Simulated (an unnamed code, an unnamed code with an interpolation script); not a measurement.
# CsPbF3 (R3c): what limits a Wannier interpolation of GW, part 2 of 2

Aim: vary the Wannier model and the GW settings for CsPbF3 (R3c) and see what the interpolated bands lose.

unnamed code; maximally localised Wannier functions, LDA, plane waves, PAW; PAW set soft_1. Known limits of the many-body steps: not at the basis limit; no spin-orbit coupling; coarse k mesh.

So far. Step 4 (Wannier model on 8×8×8): Near the gap the model misses directly solved bands by 1.8 meV r.m.s. and by 22 meV at most in the window tested. This tests the starting bands, not the corrections carried with them.

## 5. Wannier model on 4×4×4

Contents of input.yaml:

```yaml
crystal:
  lattice:
    - [3.424965, 1.9774044647, 5.3735]
    - [-3.424965, 1.9774044647, 5.3735]
    - [0.0, -3.9548089294, 5.3735]
  atoms:
    - { symbol: Cs, position: [0.2428, 0.2428, 0.2428] }
    - { symbol: Cs, position: [0.7428, 0.7428, 0.7428] }
    - { symbol: Pb, position: [0.9924, 0.9924, 0.9924] }
    - { symbol: Pb, position: [0.4924, 0.4924, 0.4924] }
    - { symbol: F, position: [0.7819, 0.6854, 0.2827] }
    - { symbol: F, position: [0.2827, 0.7819, 0.6854] }
    - { symbol: F, position: [0.6854, 0.2827, 0.7819] }
    - { symbol: F, position: [0.7827, 0.1854, 0.2819] }
    - { symbol: F, position: [0.1854, 0.2819, 0.7827] }
    - { symbol: F, position: [0.2819, 0.7827, 0.1854] }
kpoints:
  mp_grid: { grid: [4, 4, 4] }
hamiltonian:
  xc: lda
  pseudopotentials: { kind: paw, paw: { folder: soft_1 }, xc_functional: pbe }
scf:
  occupations: { method: fixed }
  n_extra_bands: 116
output:
  wannier:
    kmesh: [4, 4, 4]
    projections:
      - { species: Cs, l: p, shell: 5 }
      - { species: F, l: p, shell: 2 }
      - { species: Pb, l: s, shell: 6 }
      - { species: Pb, l: p, shell: 6 }
    minimise: true
    write_hr: true
    seedname: w
    conv_tol: 1.0e-06
    max_iter: 20000
    stability_check: false
    disentanglement:
      window: [-3.8, 12.59]
      frozen_window: [-3.8, 9.59]
      conv_tol: 1.0e-08
```

Launch:

```console
> dft run input.yaml --threads 2 --pin off --max-ram 92160MiB --backend cuda --events-out ev --progress --plain --runs-dir out --devices 1 --max-vram 13GiB
```

Numbers of over 12 decimals in the logs are rounded to 6 here.

What it wrote:

```text
[...]
GPUs: using 1 of 1 available (devices: 1).
[...]
GPU FFT provider: cuFFT
GPU libraries: cuBLAS 13.8.2, cuFFT 12.4.0, cuSOLVER 12.3.4
Crystal: 10 atoms, lattice volume = 218.353 Å³
Basis set: ecut = 420 eV, 4259 PW (Γ)
Bands: 160, of which v1, the nominal top of the filled ones, is band 44 counted from 1 (43 counted from 0)
Symmetry: 6 space group operations
[...]
k-points: 13 of 64 (time reversal used)
[...]
GPU buffer pool allocated for 91125 grid points (all kernels)
[...]
SCF iter   1: F=—  HF=-38997.210365 eV  |F-HF|=—  |Δ(HF+E_count)|=         —  Δρ=1.31e-1  dr2=3.18e1  ethr=3.10e-3  ⟨swp⟩=4.5  Hψ=7270  notcnv=0  defer=1471
[...]
SCF iter   9: F=-38988.899544 eV  HF=-38988.899544 eV  |F-HF|=1.67e-9  |Δ(HF+E_count)|=   8.73e-8  Δρ=1.25e-6  dr2=2.93e-9  ethr=1.14e-10  ⟨swp⟩=17.5  Hψ=21232  notcnv=0
SCF 1 converged in 9 iterations: F = -38988.899544 eV  dr2 = 2.93e-9
[...]
SCF converged after 9 iterations
Free energy (F): -38988.899544 eV
[...]
Internal energy: -38988.899544 eV  (E = F + TS)
E sigma→0 (E₀):  -38988.899544 eV
Fermi energy:    4.850374 eV
[...]
--- Band table (eV; the first three rows and the last of 13) ---
  k-point 0: bands = [... 40 lower, 1.9969, 1.9969, 2.1792, 4.8504, 8.1045, 8.1045, 8.2226, 9.8984, ... 112 higher]
  k-point 1: bands = [... 40 lower, 1.9792, 1.9864, 2.3896, 4.3552, 8.3785, 8.5485, 9.0097, 9.8319, ... 112 higher]
  k-point 2: bands = [... 40 lower, 1.9875, 1.9875, 3.2569, 3.2569, 9.2947, 9.2947, 9.5139, 9.5139, ... 112 higher]
  k-point 12: bands = [... 40 lower, 1.9031, 1.9031, 3.2479, 3.2479, 9.5896, 9.5896, 9.5936, 9.5936, ... 112 higher]
[...]
WARN: <dir> 232 periodic images of 220 elements of H(R) lie 4.88e-4 to 1.95e-3 Å beyond their element's nearest image, near the 9.77e-4 Å window within which an element is shared among its images; whether they share it moves the interpolated H(k) by 4.6e-3 eV (Frobenius norm, root mean square over the Brillouin zone); at the model's own mesh points H(k) does not change
```

It took 21 s on 1 × NVIDIA H100 80GB HBM3 (shared by 6 runs) with 2 threads of AMD EPYC 7R13 (Zen 3), shared host; peak memory 1.2 GiB.

Numbers from this step:

* gauge-invariant spread: 43.98 Å²
* diagonal spread: 0.01279 Å²
* off-diagonal spread: 3.668 Å²
* total spread: 47.66 Å²
* least projectability: 0.6816
* localisation steps: 188
* disentanglement steps: 53
* r.m.s. interpolation error: 0.004239 eV
* r.m.s. error near the gap: 0.01007 eV

Near the gap the model misses directly solved bands by 10.1 meV r.m.s. and by 73 meV at most in the window tested. This tests the starting bands, not the corrections carried with them.

Frozen up to 4.74 eV; above it the model need not follow the bands. The electronic bands at the labelled points (eV, zero at the valence-band top; v1 is the highest filled band, c1 the lowest empty one):

```
     point     v4     v3     v2     v1    c1    c2    c3    c4
         Γ  -2.85  -2.85  -2.67   0.00  3.25  3.25  3.37  5.78
   halfway  -2.90  -2.90  -2.49  -0.51  3.73  3.73  4.04  5.04
         T  -2.95  -2.95  -1.60  -1.60  4.74  4.74  4.76  4.76
   halfway  -2.91  -2.91  -1.43  -1.43  4.08  4.08  4.86  4.86
        H2  -2.87  -2.87  -1.23  -1.23  3.78  3.78  4.98  4.98
jump to H0  -2.87  -2.87  -1.23  -1.23  3.78  3.78  4.98  4.98
   halfway  -2.87  -2.87  -1.40  -1.40  4.01  4.01  4.79  4.79
         L  -2.86  -2.86  -1.59  -1.59  4.44  4.44  4.66  4.66
   halfway  -2.87  -2.86  -2.46  -0.50  3.53  3.70  4.16  5.28
         Γ  -2.85  -2.85  -2.67   0.00  3.25  3.25  3.37  5.78
   halfway  -2.89  -2.85  -2.30  -0.63  3.56  3.88  4.61  4.88
        S0  -2.92  -2.82  -1.40  -1.05  3.64  4.15  4.47  5.23
jump to S2  -2.92  -2.82  -1.40  -1.05  3.64  4.15  4.47  5.23
   halfway  -2.92  -2.80  -1.52  -0.77  3.53  4.09  4.26  5.51
         F  -2.92  -2.79  -1.56  -0.67  3.47  4.10  4.16  5.62
   halfway  -2.91  -2.84  -2.34  -0.43  3.61  3.63  4.36  4.48
         Γ  -2.85  -2.85  -2.67   0.00  3.25  3.25  3.37  5.78
```

The same for Kohn-Sham, solved directly:

```
point     v4     v3     v2     v1    c1    c2    c3    c4
    Γ  -2.85  -2.85  -2.67   0.00  3.25  3.25  3.37  5.05
    T  -2.95  -2.95  -1.60  -1.60  4.74  4.74  4.74  4.74
   H2  -2.87  -2.87  -1.23  -1.23  3.78  3.78  4.97  4.97
   H0  -2.87  -2.87  -1.23  -1.23  3.78  3.78  4.97  4.97
    L  -2.86  -2.86  -1.59  -1.59  4.44  4.44  4.66  4.66
    Γ  -2.85  -2.85  -2.67   0.00  3.25  3.25  3.37  5.05
   S0  -2.92  -2.82  -1.41  -1.06  3.61  4.14  4.46  5.23
   S2  -2.92  -2.82  -1.41  -1.06  3.61  4.14  4.46  5.23
    F  -2.92  -2.79  -1.56  -0.67  3.47  4.10  4.16  5.62
    Γ  -2.85  -2.85  -2.67   0.00  3.25  3.25  3.37  5.05
```

## 6. A faulty Wannier input

input.yaml: that of step 5 with these lines changed.

```diff
@@ -39,4 +39,4 @@
     disentanglement:
-      window: [-3.8, 12.59]
-      frozen_window: [-3.8, 9.59]
+      window: [-8.65, 7.74]
+      frozen_window: [-8.65, 4.74]
       conv_tol: 1.0e-08
```

What it wrote:

```text
scf.n_extra_bands = 116 over 44 filled bands (N_el = 88.0): the run solves 160 bands
GPUs: using 1 of 1 available (devices: 1).
Engine: dft, x86_64-unknown-linux-gnu
Pseudopotentials: kind: paw
Pseudopotential: Cs, paw, valence charge 9, recommended cutoff 420 eV (normal), soft_1/Cs.paw
Pseudopotential: Pb, paw, valence charge 14, recommended cutoff 420 eV (normal), soft_1/Pb.paw
Pseudopotential: F, paw, valence charge 7, recommended cutoff 420 eV (normal), soft_1/F.paw
Functional definition: SPW92
  exchange = slater_x
  correlation = pw_c
device memory: the entry about to start is reckoned to put 3.9 GiB on a device that reports 36.5 GiB free (of which the cap on the GPU budget leaves the run 13.0 GiB)
GPU FFT provider: cuFFT
GPU libraries: cuBLAS 13.8.2, cuFFT 12.4.0, cuSOLVER 12.3.4
Crystal: 10 atoms, lattice volume = 218.353 Å³
Basis set: ecut = 420 eV, 4259 PW (Γ)
Bands: 160, of which v1, the nominal top of the filled ones, is band 44 counted from 1 (43 counted from 0)
Symmetry: 6 space group operations
Space group: R3c (ITA 161), of the structure as read, at distance tolerance 6.0e-5 Å
k-points: 13 of 64 (time reversal used)
Non-local potential: Cs, projectors of the file, l = 0: 3, l = 1: 2, l = 2: 2, l = 3: 2
Non-local potential: Pb, projectors of the file, l = 0: 2, l = 1: 2, l = 2: 2, l = 3: 1
Non-local potential: F, projectors of the file, l = 0: 2, l = 1: 2, l = 2: 1
PAW form: soft (Blöchl's): semilocal exchange-correlation on the pseudo side does not see the compensation charge
[...]
NSCF: frozen V_eff on 13 k-points
[...]
device memory: the entry about to start is reckoned to put 3.0 GiB on a device that reports 36.3 GiB free (of which the cap on the GPU budget leaves the run 13.0 GiB)
NSCF: frozen V_eff on 16 k-points
the Wannier pass solved 16 of the 64 points of its mesh, and has the states at the others by symmetry: states obtained by the crystal's operations at points that were solved too leave a residual of 5.17e-13 eV (read by the count's bands and the next), within 1.11e-5 eV
SCF converged after 9 iterations
Free energy (F): -38988.899544 eV
Harris-Foulkes:  -38988.899544 eV  (|F-HF|=1.67e-9)
Internal energy: -38988.899544 eV  (E = F + TS)
E sigma→0 (E₀):  -38988.899544 eV
Fermi energy:    4.850374 eV
--- Per-component energies (eV) ---
  E_band       = -446.558845
  E_kinetic    = 2048.044857
  E_local      = -7049.058496  (includes V_loc(G=0)·N_el)
  E_nonlocal   = 1204.394399
  E_hartree    = 2741.365534
  E_xc         = -1219.968788
  E_vxc        = -1142.306345  (∫ρ·V_xc dr)
  E_paw        = -31113.674718  (= ΣΔE_a)
  E_vpaw       = -990.369783  (= ΣTr[D̂ρ^β])
  E_aug_tail   = 0.004174  (compensation charges beyond the density's cutoff)
  E_ewald      = -5601.071887
  E_core_change = 1.065382  (= ΣΔE_core)
  E_smearing   = -0.000000  (= −TS)
  E_closure    = -0.000000  (closes the sum)
  Σ components = -38988.899544   (vs F -38988.899544, Δ=0.00e0)
--- Band table (eV; the first three rows and the last of 13) ---
  k-point 0: bands = [... 40 lower, 1.9969, 1.9969, 2.1792, 4.8504, 8.1045, 8.1045, 8.2226, 9.8984, ... 112 higher]
  k-point 1: bands = [... 40 lower, 1.9792, 1.9864, 2.3896, 4.3552, 8.3785, 8.5485, 9.0097, 9.8319, ... 112 higher]
  k-point 2: bands = [... 40 lower, 1.9875, 1.9875, 3.2569, 3.2569, 9.2947, 9.2947, 9.5139, 9.5139, ... 112 higher]
  k-point 12: bands = [... 40 lower, 1.9031, 1.9031, 3.2479, 3.2479, 9.5896, 9.5896, 9.5936, 9.5936, ... 112 higher]
```

Wall time 12 s (1 × NVIDIA H100 80GB HBM3 (shared by 6 runs) with 2 threads); peak memory 1.2 GiB.

The self-consistent loop converged; the step after it was not made. The program's words: output.wannier: at mesh point 0 (counted from 0) output.wannier.disentanglement.window holds 26 states for 32 functions, beside 0 of inner shells that are left out. Raise the window's top, and output.wannier.disentanglement.top_band where it is typed. No Wannier file is written

The fault put into this input: windows typed from the Fermi level.

## 7. G0W0: 4×4×4 mesh, 734 empty bands, screening to 130 eV, PAW set soft_1 files

G0W0 replaces the xc potential by the self-energy, built once from these orbitals. Only a window of levels is corrected, while the sums run over the empty bands that the input names.

This step: G0W0 on LDA, plane waves, PAW; PAW set soft_1.

input.yaml, the sections that differ from step 6:

```yaml
scf:
  occupations: { method: fixed }
gw:
  n_empty_bands: 734
  ecut_chi: 130.0
  qp_bands: [v26, c6]
  screening: { model: contour_deformation }
# crystal, kpoints, hamiltonian: as in step 6
# output: removed
```

What it wrote:

```text
GPUs: using 1 of 1 available (devices: 1).
[...]
GPU FFT provider: cuFFT
GPU libraries: cuBLAS 13.8.2, cuFFT 12.4.0, cuSOLVER 12.3.4
Crystal: 10 atoms, lattice volume = 218.353 Å³
Basis set: ecut = 420 eV, 4259 PW (Γ)
Bands: 54, of which v1, the nominal top of the filled ones, is band 44 counted from 1 (43 counted from 0)
Symmetry: 6 space group operations
[...]
k-points: 13 of 64 (time reversal used)
[...]
0    26     -0.9108   -21.3985     2.3833   -17.8526  0.7502    -2.0420    -2.0734  root
[...]
12    47      9.5936    -9.2818    -3.3621   -13.9859  0.8213    10.9611    10.9355  root
    12    48      9.5936    -9.2818    -3.3621   -13.9859  0.8213    10.9611    10.9355  root
    12    49      9.5936    -9.2818    -3.3621   -13.9859  0.8213    10.9611    10.9355  root
    12    50      9.5936    -9.2818    -3.3621   -13.9859  0.8213    10.9611    10.9355  root
[key lines of the parts left out:]
SCF converged after 9 iterations
Free energy (F): -38988.899544 eV
Fermi energy:    4.850428 eV
```

The job ended after 4.2 min (1 × NVIDIA H100 80GB HBM3 (shared by 6 runs) with 2 threads; peak memory 2.6 GiB).

The G0W0 gap on the mesh is 5.199 eV.

## 8. G0W0: 2×2×2 mesh, 734 empty bands, screening to 130 eV, PAW set soft_1 files

input.yaml: that of step 7 with these lines changed.

```diff
@@ -17,3 +17,3 @@
 kpoints:
-  mp_grid: { grid: [4, 4, 4] }
+  mp_grid: { grid: [2, 2, 2] }
 hamiltonian:
```

What it wrote:

```text
GPUs: using 1 of 1 available (devices: 1).
[...]
GPU FFT provider: cuFFT
GPU libraries: cuBLAS 13.8.2, cuFFT 12.4.0, cuSOLVER 12.3.4
Crystal: 10 atoms, lattice volume = 218.353 Å³
Basis set: ecut = 420 eV, 4259 PW (Γ)
Bands: 54, of which v1, the nominal top of the filled ones, is band 44 counted from 1 (43 counted from 0)
Symmetry: 6 space group operations
[...]
k-points: 4 of 8
[...]
0    26     -0.9110   -21.4129     2.4976   -17.8519  0.7262    -2.0192    -1.9744  root
[...]
3    47      9.5939    -9.2471    -3.4292   -13.9871  0.8160    10.9332    10.9047  root
     3    48      9.5939    -9.2471    -3.4292   -13.9871  0.8160    10.9332    10.9047  root
     3    49      9.5939    -9.2471    -3.4292   -13.9871  0.8160    10.9332    10.9047  root
     3    50      9.5939    -9.2471    -3.4292   -13.9871  0.8160    10.9332    10.9047  root
[key lines of the parts left out:]
SCF converged after 9 iterations
Free energy (F): -38988.885506 eV
Fermi energy:    4.853064 eV
```

It took 15 s on 1 × NVIDIA H100 80GB HBM3 (shared by 6 runs) with 2 threads; peak memory 1.6 GiB.

The G0W0 gap on the mesh is 5.191 eV.

## 9. G0W0: 4×4×4 mesh, 341 empty bands, screening to 78 eV, PAW set soft_1 files

input.yaml: that of step 8 with these lines changed.

```diff
@@ -17,3 +17,3 @@
 kpoints:
-  mp_grid: { grid: [2, 2, 2] }
+  mp_grid: { grid: [4, 4, 4] }
 hamiltonian:
@@ -24,4 +24,4 @@
 gw:
-  n_empty_bands: 734
-  ecut_chi: 130.0
+  n_empty_bands: 341
+  ecut_chi: 78
   qp_bands: [v26, c6]
```

What it wrote:

```text
GPUs: using 1 of 1 available (devices: 1).
[...]
GPU FFT provider: cuFFT
GPU libraries: cuBLAS 13.8.2, cuFFT 12.4.0, cuSOLVER 12.3.4
Crystal: 10 atoms, lattice volume = 218.353 Å³
Basis set: ecut = 420 eV, 4259 PW (Γ)
Bands: 54, of which v1, the nominal top of the filled ones, is band 44 counted from 1 (43 counted from 0)
Symmetry: 6 space group operations
[...]
k-points: 13 of 64 (time reversal used)
[...]
0    26     -0.9108   -21.3985     2.6312   -17.8526  0.7541    -1.8005    -1.8255  root
[...]
12    47      9.5936    -9.2818    -3.2324   -13.9859  0.8228    11.0972    11.0652  root
    12    48      9.5936    -9.2818    -3.2324   -13.9859  0.8228    11.0972    11.0652  root
    12    49      9.5936    -9.2818    -3.2324   -13.9859  0.8228    11.0972    11.0652  root
    12    50      9.5936    -9.2818    -3.2324   -13.9859  0.8228    11.0972    11.0652  root
[key lines of the parts left out:]
SCF converged after 9 iterations
Free energy (F): -38988.899544 eV
Fermi energy:    4.850428 eV
```

Run time: 91 s. Hardware: 1 × NVIDIA H100 80GB HBM3 (shared by 6 runs) with 2 threads; peak memory 1.8 GiB.

The G0W0 gap on the mesh is 5.107 eV.

## 10. G0W0: 4×4×4 mesh, 734 empty bands, screening to 130 eV, plasmon pole, PAW set soft_1 files

input.yaml: that of step 9 with these lines changed.

```diff
@@ -24,5 +24,5 @@
 gw:
-  n_empty_bands: 341
-  ecut_chi: 78
+  n_empty_bands: 734
+  ecut_chi: 130.0
   qp_bands: [v26, c6]
-  screening: { model: contour_deformation }
+  screening: { model: godby_needs }
```

What it wrote:

```text
GPUs: using 1 of 1 available (devices: 1).
[...]
GPU FFT provider: cuFFT
GPU libraries: cuBLAS 13.8.2, cuFFT 12.4.0, cuSOLVER 12.3.4
Crystal: 10 atoms, lattice volume = 218.353 Å³
Basis set: ecut = 420 eV, 4259 PW (Γ)
Bands: 54, of which v1, the nominal top of the filled ones, is band 44 counted from 1 (43 counted from 0)
Symmetry: 6 space group operations
[...]
k-points: 13 of 64 (time reversal used)
[...]
0    26     -0.9108   -21.3985     2.2818   -17.8526  0.8102    -2.1850    -2.1750  root
[...]
12    47      9.5936    -9.2818    -3.2764   -13.9859  0.8426    11.0314    11.0213  root
    12    48      9.5936    -9.2818    -3.2764   -13.9859  0.8426    11.0314    11.0213  root
    12    49      9.5936    -9.2818    -3.2764   -13.9859  0.8426    11.0314    11.0213  root
    12    50      9.5936    -9.2818    -3.2764   -13.9859  0.8426    11.0314    11.0213  root
[key lines of the parts left out:]
SCF converged after 9 iterations
Free energy (F): -38988.899544 eV
Fermi energy:    4.850428 eV
```

The job ended after 12 min (1 × NVIDIA H100 80GB HBM3 (shared by 6 runs) with 2 threads; peak memory 7.5 GiB).

The G0W0 gap on the mesh is 5.156 eV.

## 11. Interpolated results

Times are wall times on 1 × NVIDIA H100 80GB HBM3 (shared by 6 runs) with 2 threads of AMD EPYC 7R13 (Zen 3), shared host, good to a factor of about two.

```
GW mesh  empty bands  cutoff (eV)            frequency  gap on mesh (eV)  gap over zone (eV)  direct gap (eV)  valence width (eV)  GW time
  4×4×4          734          130  contour deformation             5.199               5.175            5.199               8.807  4.2 min
  2×2×2          734          130  contour deformation             5.191               5.151            5.192               8.765     15 s
  4×4×4          341           78  contour deformation             5.107               5.085            5.107               8.866     91 s
  4×4×4          734          130         plasmon pole             5.156               5.132            5.156               9.297   12 min
```

## 12. Outcome

```json
{
 "4×4×4 mesh, 734 empty bands, screening to 130 eV, PAW set soft_1 files": "5.17 eV",
 "2×2×2 mesh, 734 empty bands, screening to 130 eV, PAW set soft_1 files": "5.15 eV",
 "4×4×4 mesh, 341 empty bands, screening to 78 eV, PAW set soft_1 files": "5.08 eV",
 "4×4×4 mesh, 734 empty bands, screening to 130 eV, plasmon pole, PAW set soft_1 files": "5.13 eV"
}
```

**Reading.** The largest change, −0.09 eV in the gap over the zone, comes with 4×4×4 mesh, 341 empty bands, screening to 78 eV, PAW set soft_1 files. The first run is a reference, not a converged one, and where a row moves several settings no single cause can be named. Rows on another GW mesh add that mesh's corrections to the bands of the one model. With 2×2×2 mesh, 734 empty bands, screening to 130 eV, PAW set soft_1 files the gap over the zone moves by −0.02 eV and that on the mesh by −0.01 eV. With 4×4×4 mesh, 341 empty bands, screening to 78 eV, PAW set soft_1 files the gap over the zone moves by −0.09 eV and that on the mesh by −0.09 eV. With 4×4×4 mesh, 734 empty bands, screening to 130 eV, plasmon pole, PAW set soft_1 files the gap over the zone moves by −0.04 eV and that on the mesh by −0.04 eV. Gaps over the zone and on the mesh differ where an edge lies off the mesh, or where a GW run starts from another density: the starting gap over the zone is 3.239 eV, on the GW meshes it is 3.254 eV and 3.251 eV. Where an edge is built on 6p states of lead, bismuth or thallium, scalar-relativistic gaps usually stand too wide, by a few tenths to over one eV. The many-body steps are scalar-relativistic: spin-orbit coupling is not in them.

[Paths, hosts, dates, memory and timing lines, banners, echoed tables and standing remarks are left out of the program output.]

[Logs are printed without paths, hosts, clocks, repeated set-up lines and the standing remarks that a program may print on its own settings, such as how far it seeks lower states.]

[Runs of the session that timed out or met a known fault of the program may be left out.]

[Hosts, paths, dates, database ids (printed as entryN), source tags and the programs' standing remarks are cut or masked in the printed files.]
